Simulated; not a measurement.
## Magnetic state of LaNiO3 from several starts

Does LaNiO3 prefer parallel or opposed moments?

Method: LDA with U = 6 eV on Ni d; plane-wave spin-polarised DFT, collinear, default PAW files, self-consistent single point.

Report form: the programs' logs are mostly left out.

## Step 1: Set-up

The structure is cubic, space group Pm-3m (No. 221). The conventional cell has a = 3.857 Å, b = 3.857 Å, c = 3.857 Å, α = 90.00°, β = 90.00°, γ = 90.00°. La has 12 O at 2.73 Å nearest. Nearest to Ni lie 6 O at 1.93 Å. Nearest to O lie 2 Ni at 1.93 Å and 4 La at 2.73 Å. Farther neighbours and most contacts between anions are not listed.

Coordinates:

```cif
data_structure
_symmetry_space_group_name_H-M 'Pm-3m'
_symmetry_Int_Tables_number 221
_cell_length_a 3.8570
_cell_length_b 3.8570
_cell_length_c 3.8570
_cell_angle_alpha 90.000
_cell_angle_beta 90.000
_cell_angle_gamma 90.000
_cell_volume 57.38
loop_
_atom_site_label
_atom_site_type_symbol
_atom_site_symmetry_multiplicity
_atom_site_Wyckoff_symbol
_atom_site_fract_x
_atom_site_fract_y
_atom_site_fract_z
_atom_site_occupancy
La1 La 1 b 0.50000 0.50000 0.50000 1
Ni1 Ni 1 a 0.00000 0.00000 0.00000 1
O1 O 3 d 0.50000 0.00000 0.00000 1
```

## Step 2: Start 1: ferro +

The density is converged from the given moments; the state reached depends on that start.

All moments start parallel, the simplest order.

File input.yaml:

```yaml
crystal:
  lattice:
    - [3.856999, 0.0, 0.0]
    - [0.0, 3.856999, 0.0]
    - [0.0, 0.0, 3.856999]
  atoms:
    - { symbol: La, position: [0.5, 0.5, 0.5] }
    - { symbol: Ni, position: [0.0, 0.0, 0.0], spin: 2.0 }
    - { symbol: O, position: [0.5, 0.0, 0.0] }
    - { symbol: O, position: [0.0, 0.5, 0.0] }
    - { symbol: O, position: [0.0, 0.0, 0.5] }
magnetization:
  spin_polarized: true
kpoints:
  mp_grid: { grid: [8, 8, 8] }
hamiltonian:
  xc: lda
  hubbard:
    sites: [{ species: Ni, l: d, u_eff: 6.0 }]
    projectors: ortho-atomic
scf:
  occupations: { method: fermi_dirac, width: 0.05 }
checkpoint:
  write: ground.run
  compress: false
  write_wavefunctions: false
  write_every: 100000
```

Run with:

```console
$ dft run input.yaml --threads 4 --pin off --max-ram 8192MiB --backend cpu --events-out ev --progress --plain --runs-dir out
```

It took 2.5 s on 4 threads of AMD EPYC 9R45, shared host; peak memory 0.56 GiB; 6.8 s of CPU time.

Site moment by atom:

| atom | site moment (μB) |
| --- | --- |
| La1 | 0.00 |
| Ni2 | 1.19 |
| O3 | -0.08 |
| O4 | -0.08 |
| O5 | -0.08 |

The run ends ferromagnetic, with moments up to 1.19 μB.

## Step 3: Start 2: antiferro q=(1/2,1/2,1/2) +−

Wavevectors q are in fractions of the reciprocal vectors of the first cell as typed.

Now an order with opposed moments, at the same cutoff and smearing.

The shells start from the occupation matrices of the lowest run so far, in the hope that the orders share one orbital state.

This order needs a doubled cell of 10 atoms.

File input.yaml:

```yaml
crystal:
  lattice:
    - [7.713998, 0.0, 0.0]
    - [3.856999, 3.856999, 0.0]
    - [3.856999, 0.0, 3.856999]
  atoms:
    - { symbol: La, position: [0.75, 0.5, 0.5] }
    - { symbol: La, position: [0.25, 0.5, 0.5] }
    - { symbol: Ni, position: [0.0, 0.0, 0.0], spin: 2.0 }
    - { symbol: Ni, position: [0.5, 0.0, 0.0], spin: -2.0 }
    - { symbol: O, position: [0.25, 0.0, 0.0] }
    - { symbol: O, position: [0.75, 0.0, 0.0] }
    - { symbol: O, position: [0.75, 0.5, 0.0] }
    - { symbol: O, position: [0.25, 0.5, 0.0] }
    - { symbol: O, position: [0.75, 0.0, 0.5] }
    - { symbol: O, position: [0.25, 0.0, 0.5] }
magnetization:
  spin_polarized: true
kpoints:
  mp_grid: { grid: [4, 8, 8] }
hamiltonian:
  xc: lda
  hubbard:
    occupation_matrices:
      a1_more:
        matrix:
          - [0.8777, 0.0, 0.0, 0.0, 0.0]
          - [0.0, 0.9963, 0.0, 0.0, 0.0]
          - [0.0, 0.0, 0.9963, 0.0, 0.0]
          - [0.0, 0.0, 0.0, 0.8777, 0.0]
          - [0.0, 0.0, 0.0, 0.0, 0.9963]
      a1_less:
        matrix:
          - [0.2832, 0.0, 0.0, 0.0, 0.0]
          - [0.0, 0.9948, 0.0, 0.0, 0.0]
          - [0.0, 0.0, 0.9948, 0.0, 0.0]
          - [0.0, 0.0, 0.0, 0.2832, 0.0]
          - [0.0, 0.0, 0.0, 0.0, 0.9948]
    sites:
      - { site: 2, l: d, u_eff: 6.0, starting_ns: [{ spin: up, occupation_matrix: a1_more }, { spin: down, occupation_matrix: a1_less }] }
      - { site: 3, l: d, u_eff: 6.0, starting_ns: [{ spin: up, occupation_matrix: a1_less }, { spin: down, occupation_matrix: a1_more }] }
    projectors: ortho-atomic
scf:
  occupations: { method: fermi_dirac, width: 0.05 }
  lower_state_search: "off"
checkpoint:
  write: ground.run
  compress: false
  write_wavefunctions: false
  write_every: 100000
```

Wall time 1.4 s (4 threads); peak memory 0.76 GiB; 4.7 s of CPU time.

Site moment by atom:

| atom | site moment (μB) |
| --- | --- |
| La1 | 0.000 |
| La2 | 0.000 |
| Ni3 | 0.899 |
| Ni4 | -0.899 |
| O5 | 0.000 |
| O6 | 0.000 |
| O7 | 0.000 |
| O8 | 0.000 |
| O9 | 0.000 |
| O10 | 0.000 |

The run ends antiferromagnetic, with moments up to 0.899 μB, 72.4 meV an atom above the first run in free energy.

## Step 4: Run 3 (antiferro q=(0,1/2,1/2) +−)

A self-consistent run from these starting moments shows which magnetic state they lead to.

To compare like with like, the orbital state of the lowest run so far is carried over.

This order needs a doubled cell of 10 atoms.

This run holds the same structure in another cell (a 7.714 → 3.857 Å, b 5.455 → 7.714 Å, α 60.0 → 45.0°, β 45.0 → 90.0°, γ 45.0 → 90.0°).

input.yaml, the sections that differ from step 3:

```yaml
crystal:
  lattice:
    - [3.856999, 0.0, 0.0]
    - [0.0, 7.713998, 0.0]
    - [0.0, 3.856999, 3.856999]
  atoms:
    - { symbol: La, position: [0.5, 0.0, 0.5] }
    - { symbol: La, position: [0.5, 0.5, 0.5] }
    - { symbol: Ni, position: [0.0, 0.0, 0.0], spin: 2.0 }
    - { symbol: Ni, position: [0.0, 0.5, 0.0], spin: -2.0 }
    - { symbol: O, position: [0.5, 0.0, 0.0] }
    - { symbol: O, position: [0.5, 0.5, 0.0] }
    - { symbol: O, position: [0.0, 0.25, 0.0] }
    - { symbol: O, position: [0.0, 0.75, 0.0] }
    - { symbol: O, position: [0.0, 0.75, 0.5] }
    - { symbol: O, position: [0.0, 0.25, 0.5] }
kpoints:
  mp_grid: { grid: [8, 4, 8] }
# magnetization, hamiltonian, scf, checkpoint: as in step 3
```

Run time: 4.3 s. Hardware: 4 threads; peak memory 0.94 GiB; 16 s of CPU time.

Site moment by atom:

| atom | site moment (μB) |
| --- | --- |
| La1 | 0.00 |
| La2 | 0.00 |
| Ni3 | 1.02 |
| Ni4 | -1.02 |
| O5 | -0.06 |
| O6 | 0.06 |
| O7 | 0.00 |
| O8 | 0.00 |
| O9 | 0.00 |
| O10 | 0.00 |

The run ends antiferromagnetic, with moments up to 1.02 μB, 43.2 meV an atom above the first run in free energy.

## Step 5: Run 4 (antiferro q=(0,0,1/2) +−)

The shells start from the occupation matrices of the lowest run so far, in the hope that the orders share one orbital state.

This order needs a doubled cell of 10 atoms.

This run holds the same structure in another cell (b 7.714 → 3.857 Å, c 5.455 → 7.714 Å, α 45.0 → 90.0°).

input.yaml, the sections that differ from step 4:

```yaml
crystal:
  lattice:
    - [3.856999, 0.0, 0.0]
    - [0.0, 3.856999, 0.0]
    - [0.0, 0.0, 7.713998]
  atoms:
    - { symbol: La, position: [0.5, 0.5, 0.25] }
    - { symbol: La, position: [0.5, 0.5, 0.75] }
    - { symbol: Ni, position: [0.0, 0.0, 0.0], spin: 2.0 }
    - { symbol: Ni, position: [0.0, 0.0, 0.5], spin: -2.0 }
    - { symbol: O, position: [0.5, 0.0, 0.0] }
    - { symbol: O, position: [0.5, 0.0, 0.5] }
    - { symbol: O, position: [0.0, 0.5, 0.0] }
    - { symbol: O, position: [0.0, 0.5, 0.5] }
    - { symbol: O, position: [0.0, 0.0, 0.25] }
    - { symbol: O, position: [0.0, 0.0, 0.75] }
kpoints:
  mp_grid: { grid: [8, 8, 4] }
# magnetization, hamiltonian, scf, checkpoint: as in step 4
```

Wall time 3.4 s (4 threads); peak memory 0.92 GiB; 13 s of CPU time.

The run ends antiferromagnetic, with moments up to 1.10 μB, 21.7 meV an atom above the first run in free energy.

## Step 6: The states side by side

Lowest of the starts tried; no proof of the ground state. Ranking, by row:

| typed order | final state | order kept | energy over the lowest (meV an atom) | energy (meV a magnetic atom) | largest moment (μB) | net moment (μB a cell) | atoms |
| --- | --- | --- | --- | --- | --- | --- | --- |
| ferro + | ferromagnetic | yes | 0 | 0 | 1.188 | 1 | 5 |
| antiferro q=(0,0,1/2) +- | antiferromagnetic | yes | 21.74 | 108.7 | 1.099 | 0 | 10 |
| antiferro q=(0,1/2,1/2) +- | antiferromagnetic | yes | 43.22 | 216.1 | 1.021 | 0 | 10 |
| antiferro q=(1/2,1/2,1/2) +- | antiferromagnetic | yes | 72.42 | 362.1 | 0.899 | 0 | 10 |

## Step 7: Do the couplings give these energies?

Couplings from a run on the lowest state (constrained moments), the nearest shells, then any above a tenth of the largest J:

| pair | distance (Å) | mean J (meV) | range within the shell (meV) |
| --- | --- | --- | --- |
| Ni–Ni | 3.86 | 29.8 | 0 |
| Ni–Ni | 5.45 | -2.71 | 0 |
| Ni–Ni | 6.68 | 0.340 | 0 |
| Ni–Ni | 7.71 | 2.23 | 0 |
| Ni–Ni | 8.62 | -0.268 | 0 |
| Ni–Ni | 9.45 | 0.0357 | 0 |

With E = −Σ J e·e over ordered pairs, summed pair by pair out to 10.91 Å, the orders cost (meV a magnetic atom):

| typed order | self-consistent | from the couplings |
| --- | --- | --- |
| ferro + | 0.0 | 0.0 |
| antiferro q=(0,0,1/2) +- | 108.7 | 78.4 |
| antiferro q=(0,1/2,1/2) +- | 216.1 | 188.0 |
| antiferro q=(1/2,1/2,1/2) +- | 362.1 | 350.6 |

## Step 8: Results

```yaml
lowest_state_found: ferromagnetic (typed ferro +)
largest_site_moment_in_that_state: 1.19 μB
net_moment_a_cell_in_that_state: 1 μB
next_state: antiferromagnetic, 109 meV a magnetic atom higher
```

**Reading.** Of the runs that finished, the ferromagnetic state from the start «ferro +» lies lowest, with moments up to 1.19 μB, 109 meV a magnetic atom below the next, an antiferromagnetic state. The couplings rank the orders as the self-consistent runs do; the largest miss is 30.4 meV, on an order at 109 meV.

Caveats: Only free energies at a smearing of 0.05 eV are compared; with states at the Fermi level the differences shift at zero width. Only 4 distinct end states were reached, which is no proof of the ground state: further patterns and wavevectors are not in the ranking. The cell is a computed entry of a database, at its computed volume; whether it is the phase that this substance takes at low temperature was not checked, so the results belong to this structure alone. This state has no gap, for one spin at least. Whether the real crystal is a metal was not checked: correlation or a distortion that this level or cell lacks can open a gap in such compounds, and a U can create order in a metal.

[Logs and program files are shortened in this print: banners, set-up blocks, solver, clock and traceback lines can be left out without a mark of their own.]

[Logs are printed without paths, hosts, clocks, repeated set-up lines and the standing remarks that a program may print on its own settings, such as how far it seeks lower states.]

[Hosts, paths, dates, database ids (printed as entryN), source tags and the programs' standing remarks are cut or masked in the printed files.]

[Where a cell is said to come from a database of computed structures, the database is the Materials Project.]
